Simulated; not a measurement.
**Charge state +1 of Se_O in ZnO (P6_3mc)**

Wanted: the geometry of Se_O at charge +1 in ZnO (P6_3mc), and the states that it brings. We take a cell of 72 host atoms with 1 O taken out and 1 Se put in.

Calculated with an electronic-structure code; plane-wave PAW DFT, r2SCAN; relaxation and single points of a defect supercell at fixed charge in a uniform background.

## Step 1: Set-up

The cell holds 72 atoms: 36 Zn, 35 O and 1 Se. Its edges and angles: a = 9.705 Å, b = 9.705 Å, c = 10.424 Å, α = 90.0°, β = 90.0°, γ = 120.0°. It derives from ZnO (space group P6_3mc). Nearest the centre at fractional (0.556, 0.444, 0.440): Se35 at 0.00 Å, Zn30 at 1.97 Å, Zn62 at 1.97 Å, Zn38 at 1.97 Å, Zn33 at 1.98 Å, O32 at 3.21 Å, O28 at 3.21 Å, O64 at 3.21 Å. The cell carries charge +1.

Screening for the image-charge correction: ε∞ = (5.30, 5.30, 5.34), ε0 = (10.07, 10.07, 10.93), from a response run on this crystal (DFPT, PBEsol) at that run's own cell.

The cell's shortest repeat is 9.7 Å.

Spin is on, and the cell's moment is fixed at 1 μB.

## Step 2: Geometry, r2SCAN

Each atom starts 0.05 Å or so off its site in a random direction: a symmetric start keeps its symmetry, and would miss off-centre moves and Jahn–Teller distortions. Forces are taken at one point at (¼, ¼, ¼). The cell holds 1 electron fewer than the neutral one, with a uniform background that keeps it neutral on the whole. The electron count is odd, so at least one spin is unpaired; this run locks the moment at 1 μB.

File qp1_M1.relax/input.yaml:

```yaml
crystal:
  lattice:
    - [9.70468648, 0.0, 0.0]
    - [-4.85234324, 8.40450503, 0.0]
    - [0.0, 0.0, 10.424417]
  atoms:
    - { symbol: Zn, position: [0.22222222, 0.11111111, 0.25020876] }
    - { symbol: Zn, position: [0.11111111, 0.22222222, 0.00020876] }
    - { symbol: O, position: [0.22222222, 0.11111111, 0.43994624] }
    - { symbol: O, position: [0.11111111, 0.22222222, 0.18994624] }
    - { symbol: Zn, position: [0.22222222, 0.11111111, 0.75020876] }
    - { symbol: Zn, position: [0.11111111, 0.22222222, 0.50020876] }
    - { symbol: O, position: [0.22222222, 0.11111111, 0.93994624] }
    - { symbol: O, position: [0.11111111, 0.22222222, 0.68994624] }
    - { symbol: Zn, position: [0.22222222, 0.44444444, 0.25020876] }
    - { symbol: Zn, position: [0.11111111, 0.55555556, 0.00020876] }
    - { symbol: O, position: [0.22222222, 0.44444444, 0.43994624] }
    - { symbol: O, position: [0.11111111, 0.55555556, 0.18994624] }
    - { symbol: Zn, position: [0.22222222, 0.44444444, 0.75020876] }
    - { symbol: Zn, position: [0.11111111, 0.55555556, 0.50020876] }
    - { symbol: O, position: [0.22222222, 0.44444444, 0.93994624] }
    - { symbol: O, position: [0.11111111, 0.55555556, 0.68994624] }
    - { symbol: Zn, position: [0.22222222, 0.77777778, 0.25020876] }
    - { symbol: Zn, position: [0.11111111, 0.88888889, 0.00020876] }
    - { symbol: O, position: [0.22222222, 0.77777778, 0.43994624] }
    - { symbol: O, position: [0.11111111, 0.88888889, 0.18994624] }
    - { symbol: Zn, position: [0.22222222, 0.77777778, 0.75020876] }
    - { symbol: Zn, position: [0.11111111, 0.88888889, 0.50020876] }
    - { symbol: O, position: [0.22222222, 0.77777778, 0.93994624] }
    - { symbol: O, position: [0.11111111, 0.88888889, 0.68994624] }
    - { symbol: Zn, position: [0.55555556, 0.11111111, 0.25020876] }
    - { symbol: Zn, position: [0.44444444, 0.22222222, 0.00020876] }
    - { symbol: O, position: [0.55555556, 0.11111111, 0.43994624] }
    - { symbol: O, position: [0.44444444, 0.22222222, 0.18994624] }
    - { symbol: Zn, position: [0.55555556, 0.11111111, 0.75020876] }
    - { symbol: Zn, position: [0.44444444, 0.22222222, 0.50020876] }
    - { symbol: O, position: [0.55555556, 0.11111111, 0.93994624] }
    - { symbol: O, position: [0.44444444, 0.22222222, 0.68994624] }
    - { symbol: Zn, position: [0.55555556, 0.44444444, 0.25020876] }
    - { symbol: Zn, position: [0.44444444, 0.55555556, 0.00020876] }
    - { symbol: Se, position: [0.55555556, 0.44444444, 0.43994624] }
    - { symbol: O, position: [0.44444444, 0.55555556, 0.18994624] }
    - { symbol: Zn, position: [0.55555556, 0.44444444, 0.75020876] }
    - { symbol: Zn, position: [0.44444444, 0.55555556, 0.50020876] }
    - { symbol: O, position: [0.55555556, 0.44444444, 0.93994624] }
    - { symbol: O, position: [0.44444444, 0.55555556, 0.68994624] }
    - { symbol: Zn, position: [0.55555556, 0.77777778, 0.25020876] }
    - { symbol: Zn, position: [0.44444444, 0.88888889, 0.00020876] }
    - { symbol: O, position: [0.55555556, 0.77777778, 0.43994624] }
    - { symbol: O, position: [0.44444444, 0.88888889, 0.18994624] }
    - { symbol: Zn, position: [0.55555556, 0.77777778, 0.75020876] }
    - { symbol: Zn, position: [0.44444444, 0.88888889, 0.50020876] }
    - { symbol: O, position: [0.55555556, 0.77777778, 0.93994624] }
    - { symbol: O, position: [0.44444444, 0.88888889, 0.68994624] }
    - { symbol: Zn, position: [0.88888889, 0.11111111, 0.25020876] }
    - { symbol: Zn, position: [0.77777778, 0.22222222, 0.00020876] }
    - { symbol: O, position: [0.88888889, 0.11111111, 0.43994624] }
    - { symbol: O, position: [0.77777778, 0.22222222, 0.18994624] }
    - { symbol: Zn, position: [0.88888889, 0.11111111, 0.75020876] }
    - { symbol: Zn, position: [0.77777778, 0.22222222, 0.50020876] }
    - { symbol: O, position: [0.88888889, 0.11111111, 0.93994624] }
    - { symbol: O, position: [0.77777778, 0.22222222, 0.68994624] }
    - { symbol: Zn, position: [0.88888889, 0.44444444, 0.25020876] }
    - { symbol: Zn, position: [0.77777778, 0.55555556, 0.00020876] }
    - { symbol: O, position: [0.88888889, 0.44444444, 0.43994624] }
    - { symbol: O, position: [0.77777778, 0.55555556, 0.18994624] }
    - { symbol: Zn, position: [0.88888889, 0.44444444, 0.75020876] }
    - { symbol: Zn, position: [0.77777778, 0.55555556, 0.50020876] }
    - { symbol: O, position: [0.88888889, 0.44444444, 0.93994624] }
    - { symbol: O, position: [0.77777778, 0.55555556, 0.68994624] }
    - { symbol: Zn, position: [0.88888889, 0.77777778, 0.25020876] }
    - { symbol: Zn, position: [0.77777778, 0.88888889, 0.00020876] }
    - { symbol: O, position: [0.88888889, 0.77777778, 0.43994624] }
    - { symbol: O, position: [0.77777778, 0.88888889, 0.18994624] }
    - { symbol: Zn, position: [0.88888889, 0.77777778, 0.75020876] }
    - { symbol: Zn, position: [0.77777778, 0.88888889, 0.50020876] }
    - { symbol: O, position: [0.88888889, 0.77777778, 0.93994624] }
    - { symbol: O, position: [0.77777778, 0.88888889, 0.68994624] }
  host:
    repeats: [3, 3, 2]
    atoms:
      - { symbol: Zn, position: [0.66666667, 0.33333333, 0.50041752] }
      - { symbol: Zn, position: [0.33333333, 0.66666667, 0.00041752] }
      - { symbol: O, position: [0.66666667, 0.33333333, 0.87989248] }
      - { symbol: O, position: [0.33333333, 0.66666667, 0.37989248] }
total_charge: 1
basis:
  ecutwfc: 500
  xc_grid: 2
hamiltonian:
  xc: r2scan
  pseudopotentials: { kind: paw, paw: { folder: soft_1 } }
kpoints:
  mp_grid: { grid: [1, 1, 1], shift: [0.25, 0.25, 0.25] }
magnetization:
  spin_polarized: true
  initial_magnetization: 1
  spin_locking: { lock_magnetization: hard }
scf:
  occupations: { method: fixed }
  max_iter: 60
output:
  forces: true
  charged_corrections:
    epsilon: [5.3, 5.3, 5.34]
    static_epsilon: [10.07, 10.07, 10.93]
    defect_position: [0.555556, 0.444444, 0.439946]
relax:
  f_tol: 0.02
  max_steps: 80
  random_displacement: { amplitude: 0.05, seed: 356 }
checkpoint:
  write: "../qp1_M1.relax.run"
  compress: false
  write_wavefunctions: true
  write_every: 100000
```

Command:

```sh
$ dft run input.yaml --threads 4 --pin off --max-ram 15073MiB --backend cpu --events-out ev --progress --plain --runs-dir out
```

Numbers of over 12 decimals in the logs are rounded to 6 here.

Output:

```text
[... repeated set-up lines and file paths are left out, and long positions are rounded to six places ...]
Warning: This run holds its total moment fixed (magnetization.spin_locking.lock_magnetization: hard) and mixes its density by anderson or broyden (scf.mixing.algorithm, typed or taken by auto). [...]
Engine: dft, aarch64-unknown-linux-gnu
Pseudopotentials: kind: paw
Pseudopotential: Zn, paw, valence charge 12, recommended cutoff 500 eV (meta_gga), soft_1/Zn.paw
Pseudopotential: O, paw, valence charge 6, recommended cutoff 500 eV (meta_gga), soft_1/O.paw
Pseudopotential: Se, paw, valence charge 16, recommended cutoff 500 eV (meta_gga), soft_1/Se.paw
Functional definition: r2SCAN
  parameter k0 = 0.174
  parameter k1 = 0.065
  parameter a1 = 4.9479
  exchange = r2scan_x(k0 = k0, k1 = k1, a1 = a1)
  correlation = r2scan_c
Crystal: 72 atoms, lattice volume = 850.248 Å³
Basis set: ecut = 500 eV, 21561 PW (Γ), exchange–correlation on 144×144×160 points (8 copies of the dense FFT grid, shifted against one another)
Bands: 401, of which v1, the nominal top of the filled ones, is band 329 counted from 1 (328 counted from 0)
Symmetry: 1 space group operations
k-points: 1
Non-local potential: Zn, projectors of the file, l = 0: 2, l = 1: 2, l = 2: 3, l = 3: 1
Non-local potential: O, projectors of the file, l = 0: 2, l = 1: 2, l = 2: 1
Non-local potential: Se, projectors of the file, l = 0: 2, l = 1: 2, l = 2: 3, l = 3: 1
PAW form: soft (Blöchl's): semilocal exchange-correlation on the pseudo side does not see the compensation charge
PAW frozen core: Zn, regenerated for the run's functional (the file was generated under x = pbe(κ = 0.804, μ = 0.219515), c = pbe(β = 0.066725))
PAW frozen core: O, regenerated for the run's functional (the file was generated under x = pbe(κ = 0.804, μ = 0.219515), c = pbe(β = 0.066725))
PAW frozen core: Se, regenerated for the run's functional (the file was generated under x = pbe(κ = 0.804, μ = 0.219515), c = pbe(β = 0.066725))
PAW one-centre angular grid: Zn, 590 points (default); XC on 160 Gauss nodes
PAW one-centre angular grid: O, 302 points (default); XC on 160 Gauss nodes
PAW one-centre angular grid: Se, 590 points (default); XC on 160 Gauss nodes
Initial density: superposition of atomic densities (chi_scale 0.1, normalization cell, long waves kept (reshape's long-wave potential 0.31 eV rms))
Starting moments: Σ|m| = 1 μB on 72 of 72 sites
Initial wavefunctions: pseudopotential atomic-orbital guess
Functional: x = r2scan, c = r2scan; τ floored in thin density (d = 2e-4 eV/Å³)
SCF iter   1: F=—  HF=-145149.162380 eV  |F-HF|=—  |Δ(HF+E_count)|=         —  Δρ=6.51e-2 (↑6.35e-2 ↓6.51e-2)  dr2=7.69e1  dr2_τ=3.78e-1  dr2_m=3.03e-2  M=1.000 μB ∫|m|=1.055 μB  β_m=1.20  ethr=3.10e-3  ⟨swp⟩=5.0  Hψ=2932  notcnv=0  defer=136
preconditioner: auto → Resta (q_TF=auto, 2.614 Å⁻¹)  ε∞=5.7  [insulator: Δε(μ)=0.037 eV  Ē_g=14.879 eV  n_scr=242 (ndim 8)  ℏωp=32.4 eV  f_vac=0.000  ε∞_Penn≈5.7]
spin=Collinear: Resta preconditioning applied to the charge; magnetization (m = ρ↑ − ρ↓) channel mixes plain (no charge-response kernel on spin).
SCF iter   2: F=—  HF=-145131.947753 eV  |F-HF|=—  |Δ(HF+E_count)|=    1.72e1  Δρ=3.43e-2 (↑3.43e-2 ↓3.36e-2)  dr2=2.52e1  dr2_τ=8.87e-2  dr2_m=3.10e-3  M=1.000 μB ∫|m|=1.194 μB  β_m=1.20  ethr=3.10e-3  ⟨swp⟩=2.0  Hψ=1461  notcnv=0  defer=137  κ⁻¹=1.0e0(r=1)
SCF iter   3: F=—  HF=-145128.566390 eV  |F-HF|=—  |Δ(HF+E_count)|=    3.38e0  Δρ=9.12e-3 (↑8.98e-3 ↓9.12e-3)  dr2=3.22e0  dr2_τ=1.38e-2  dr2_m=2.42e-3  M=1.000 μB ∫|m|=1.245 μB  β_m=1.20  ethr=3.10e-3  ⟨swp⟩=2.0  Hψ=1431  notcnv=0  defer=139  κ⁻¹=1.5e-2(r=2)
SCF iter   4: F=—  HF=-145128.035809 eV  |F-HF|=—  |Δ(HF+E_count)|=   5.31e-1  Δρ=4.37e-3 (↑4.21e-3 ↓4.37e-3)  dr2=5.03e-1  dr2_τ=7.00e-3  dr2_m=2.09e-3  M=1.000 μB ∫|m|=1.223 μB  β_m=1.20  ethr=4.91e-4  ⟨swp⟩=3.0  Hψ=1263  notcnv=0  defer=141  κ⁻¹=8.1e-3(r=3)
SCF iter   5: F=—  HF=-145128.368094 eV  |F-HF|=—  |Δ(HF+E_count)|=   3.32e-1  Δρ=3.99e-3 (↑3.99e-3 ↓3.97e-3)  dr2=2.32e-1  dr2_τ=1.72e-3  dr2_m=8.66e-5  M=1.000 μB ∫|m|=1.235 μB  β_m=1.20  ethr=7.66e-5  ⟨swp⟩=3.0  Hψ=1461  notcnv=0  defer=141  κ⁻¹=7.6e-4(r=4)
SCF iter   6: F=—  HF=-145128.460852 eV  |F-HF|=—  |Δ(HF+E_count)|=   9.28e-2  Δρ=9.88e-4 (↑7.57e-4 ↓9.88e-4)  dr2=2.42e-2  dr2_τ=2.54e-4  dr2_m=9.04e-4  M=1.000 μB ∫|m|=1.228 μB  β_m=1.20  ethr=3.54e-5  ⟨swp⟩=3.0  Hψ=1334  notcnv=0  defer=141  κ⁻¹=2.5e-4(r=5)
SCF iter   7: F=—  HF=-145128.450516 eV  |F-HF|=—  |Δ(HF+E_count)|=   1.03e-2  Δρ=5.50e-4 (↑5.50e-4 ↓5.27e-4)  dr2=5.84e-3  dr2_τ=5.90e-5  dr2_m=4.39e-5  M=1.000 μB ∫|m|=1.226 μB  β_m=1.20  ethr=3.68e-6  ⟨swp⟩=2.0  Hψ=1271  notcnv=0  defer=141  κ⁻¹=1.1e-4(r=6)
SCF iter   8: F=—  HF=-145128.451082 eV  |F-HF|=—  |Δ(HF+E_count)|=   5.66e-4  Δρ=3.82e-4 (↑3.82e-4 ↓3.73e-4)  dr2=1.53e-3  dr2_τ=1.91e-5  dr2_m=1.19e-5  M=1.000 μB ∫|m|=1.226 μB  β_m=1.20  ethr=8.89e-7  ⟨swp⟩=2.0  Hψ=1331  notcnv=0  defer=141  κ⁻¹=2.2e-5(r=7)
SCF iter   9: F=—  HF=-145128.457677 eV  |F-HF|=—  |Δ(HF+E_count)|=   6.60e-3  Δρ=3.08e-4 (↑2.97e-4 ↓3.08e-4)  dr2=9.97e-4  dr2_τ=6.80e-6  dr2_m=2.68e-6  M=1.000 μB ∫|m|=1.226 μB  β_m=1.20  ethr=2.33e-7  ⟨swp⟩=2.0  Hψ=1330  notcnv=0  defer=141  κ⁻¹=6.1e-6(r=8)
[...]
relax step   6: F+E_penalty+E_count = -145134.43906307 eV  Δ(F+E_penalty+E_count) = -8.839e-3 eV  max|allowed force component| = 1.550e-2 eV/Å  Δτ_max = 0.0246 Å  (15 SCF iters, accepted)
NSCF: frozen V_eff on 1 k-points
the band table was solved once a step of the walk had ended and its energy, with any forces and stress, was formed, with the checks that follow a solve (3074 applications of the Hamiltonian). They found nothing against the state; [...]
iter 1 solved again at ethr=1.25e-12 eV; its pass at ethr=3.10e-3 eV (dr2=8.21e-9 eV) is discarded
SCF iter   1: F=—  HF=-145134.439063 eV  |F-HF|=—  |Δ(HF+E_count)|=         —  Δρ=6.06e-7 (↑4.13e-7 ↓6.06e-7)  dr2=8.07e-9  dr2_τ=5.33e-11  dr2_m=2.97e-10  M=1.000 μB ∫|m|=1.196 μB  β_m=1.20  ethr=1.25e-12  ⟨swp⟩=2.0  Hψ=2879  notcnv=0
SCF iter   2: F=-145134.439063 eV  HF=-145134.439063 eV  |F-HF|=1.69e-9  |Δ(HF+E_count)|=  8.73e-10  Δρ=4.89e-7 (↑3.51e-7 ↓4.89e-7)  dr2=6.47e-9  dr2_τ=2.88e-11  dr2_m=9.74e-11  M=1.000 μB ∫|m|=1.196 μB  ethr=1.23e-12  ⟨swp⟩=2.0  Hψ=1467  notcnv=0
SCF 7 converged in 2 iterations: F = -145134.439063 eV  dr2 = 6.47e-9
NSCF: frozen V_eff on 1 k-points
the band table was solved once a step of the walk had ended and its energy, with any forces and stress, was formed, with the checks that follow a solve (2244 applications of the Hamiltonian). They found nothing against the state; [...]
SCF converged after 2 iterations
Stability not checked: this state was not tested for a lower state beside it, because the mixer in use, unlike msr1, does not test its closes by its own steps (another_mixer; see scf.mixing.algorithm and scf.lower_state_search)
Magnetization: 1.0000 μB (329.0000 up, 328.0000 down)
Absolute magnetization: 1.1978 μB (∫|ρ↑−ρ↓|, with the PAW one-centre terms)
Spin contamination: 0.0019 ħ² per cell (⟨S²⟩ above its minimum at these occupations)
Per-site moments (μB) at R_I (Å): [(0.00227803, 0.810477), (0.00117666, 0.809863), (0.00999046, 0.798696), [... 69 left out ...]
Free energy (F): -145134.439063 eV
Harris-Foulkes:  -145134.439063 eV  (|F-HF|=1.69e-9)
Internal energy: -145134.439063 eV  (E = F + TS)
E sigma→0 (E₀):  -145134.439063 eV
Fermi energy:    7.020992 (↑ 6.975269, ↓ 7.020992) eV
--- Per-component energies (eV) ---
  E_band       = 594.148737
  E_kinetic    = 11283.829959
  E_local      = -81749.076330  (includes V_loc(G=0)·N_el)
  E_nonlocal   = 31388.499810
  E_hartree    = 31213.719877
  E_xc         = -5053.223382
  E_vxc        = -5478.258274  (∫ρ·V_xc dr)
  E_paw        = -76970.018208  (= ΣΔE_a)
  E_vpaw       = -17599.203529  (= ΣTr[D̂ρ^β])
  E_aug_tail   = 0.011311  (compensation charges beyond the density's cutoff)
  E_vtau       = 320.906422  (kinetic-family band-sum trace: ∫τ·v_τ [+ j·A + Jᵃ·Aᵃ] dr)
  E_ewald      = -55238.725194
  E_core_change = -9.456907  (= ΣΔE_core)
  E_smearing   = -0.000000  (= −TS)
  E_closure    = 0.000000  (closes the sum)
  E_deformation_potential = 14.391456  (in the stress; not in F)
  Σ components = -145134.439063   (vs F -145134.439063, Δ=0.00e0)
--- Forces (eV/Å), atoms counted from 1 ---
  atom   1  Zn    -0.00161673     0.00045773     0.00245117
  atom   2  Zn     0.00097164    -0.00204672     0.00007584
  [... 25 atoms left out ...]
  atom  28  O     -0.00232888    -0.00066270     0.01054508
  [... 1 atom left out ...]
  atom  30  Zn    -0.00456701     0.00452244     0.00042255
  [... 1 atom left out ...]
  atom  32  O     -0.00166191     0.00233445     0.00619465
  atom  33  Zn     0.00057693    -0.00670616    -0.01526856
  [... 1 atom left out ...]
  atom  35  Se     0.00400627    -0.00237213     0.00989048
  [... 2 atoms left out ...]
  atom  38  Zn    -0.00004788    -0.00033768     0.00292368
  [... 1 atom left out ...]
  atom  40  O      0.00277500    -0.00121497     0.00043342
  [... 19 atoms left out ...]
  atom  60  O      0.00379124     0.00573810    -0.00834511
  [... 1 atom left out ...]
  atom  62  Zn    -0.00900418     0.00191176     0.00984081
  [... 1 atom left out ...]
  atom  64  O     -0.00664194    -0.00185810    -0.01129163
  [... 8 atoms left out ...]
  max |Σ_I F_I| component: 1.59e-2 eV/Å
--- Charged-cell corrections in eV (Makov–Payne, q = +1.000 e, ε = [10.070, 10.070, 10.930]) ---
  F (periodic)     = -145134.439063  (uncorrected; the corrections below are reported, never added to it)
  E_corr1          = +0.209311  (monopole, q²α_M/2ε̄L, of the cell on which ε is isotropic)
  F Makov-Payne    = -145134.229752  (F + E_corr1; no measured alignment; for a localised charge, not one spread in a band: unchecked)
  no potential alignment in this run, which stands beside a crystal: run the host's input off dft write-host-input, and read the two finished runs by dft place-levels (neither reads a slab, a wire or a sheet, whose cell leaves a vacuum)
--- Band table (eV) ---
  k-point 0 ↑: bands = ["-40.0820", "-40.0503", "-40.0449", "-39.9474", [... 393 left out ...] "17.7173", "17.8210", "18.0107", "18.0580"]
  k-point 0 ↓: bands = ["-40.0172", "-39.9986", "-39.9940", "-39.9377", [... 393 left out ...] "17.7314", "17.8351", "18.0172", "18.0608"]
--- Relaxed structure (6 steps of the walk, 5 accepted, 0 SCFs on fresh bases) ---
  F+E_penalty+E_count = -145134.43906307 eV   max|allowed force component| = 1.550e-2 eV/Å
  atoms:
    - { symbol: Zn, position: [0.225335, 0.111048, 0.248697] }
    - { symbol: Zn, position: [0.110087, 0.220781, 0.003223] }
    [... 25 atoms left out ...]
    - { symbol: O, position: [0.441960, 0.214524, 0.177975] }
    [... 1 atom left out ...]
    - { symbol: Zn, position: [0.425116, 0.186522, 0.514377] }
    [... 1 atom left out ...]
    - { symbol: O, position: [0.442278, 0.215481, 0.699488] }
    - { symbol: Zn, position: [0.557667, 0.443277, 0.208088] }
    [... 1 atom left out ...]
    - { symbol: Se, position: [0.554720, 0.445630, 0.434274] }
    [... 2 atoms left out ...]
    - { symbol: Zn, position: [0.424964, 0.575416, 0.516636] }
    [... 1 atom left out ...]
    - { symbol: O, position: [0.441967, 0.558522, 0.700103] }
    [... 19 atoms left out ...]
    - { symbol: O, position: [0.786300, 0.558728, 0.178050] }
    [... 1 atom left out ...]
    - { symbol: Zn, position: [0.813914, 0.575296, 0.514143] }
    [... 1 atom left out ...]
    - { symbol: O, position: [0.785072, 0.558314, 0.699409] }
    [... 8 atoms left out ...]
```

Wall time 11 min (4 threads of Arm Neoverse V1, shared host); peak memory 5.2 GiB.

The steps of the relaxation:

```csv
step,energy less that of the first step (eV),largest force component (eV/Å)
1,0.0000,8.7976
2,-4.4675,2.6122
3,-5.9132,0.5403
4,-5.9695,0.1150
5,-5.9575,0.2561
6,-5.9783,0.0155
```

Relaxation step 5 was tried and not accepted.

The atoms that moved most (Å, from the sites as typed, ahead of the random displacement, the mean shift of all atoms taken out):

```csv
atom,dx,dy,dz,length
Zn33,0.016,-0.007,-0.437,0.438
Zn38,-0.295,0.170,0.173,0.382
Zn30,-0.024,-0.297,0.149,0.334
Zn62,0.245,0.169,0.147,0.332
O60,0.058,0.029,-0.122,0.138
O28,0.004,-0.062,-0.123,0.138
Zn58,0.033,0.023,-0.118,0.125
Zn26,-0.003,-0.039,-0.118,0.124
```

The largest force component ends at 0.0155 eV/Å, within the tolerance of 0.02 eV/Å. The energy fell by 5.98 eV, counted from the randomly displaced start.

Neighbours of Se35 at the end:

```csv
atom,distance (Å)
Zn62,2.332
Zn30,2.332
Zn38,2.344
Zn33,2.358
Zn37,3.255
O36,3.257
O11,3.261
O43,3.261
O59,3.287
O27,3.288
O3,3.300
O67,3.301
O28,3.303
O60,3.305
```

[end of part 1 of 2]

[Logs are printed without paths, hosts, clocks, repeated set-up lines and the standing remarks that a program may print on its own settings, such as how far it seeks lower states.]

[Hosts, paths, dates, database ids (printed as entryN), source tags and the programs' standing remarks are cut or masked in the printed files.]

[A defect's name tells the site on which it was built; relaxed atoms can leave that site.]

[For some hosts the program warned that the k-mesh of the response run may be too coarse for force constants and the static dielectric constant; such warnings are not shown here.]
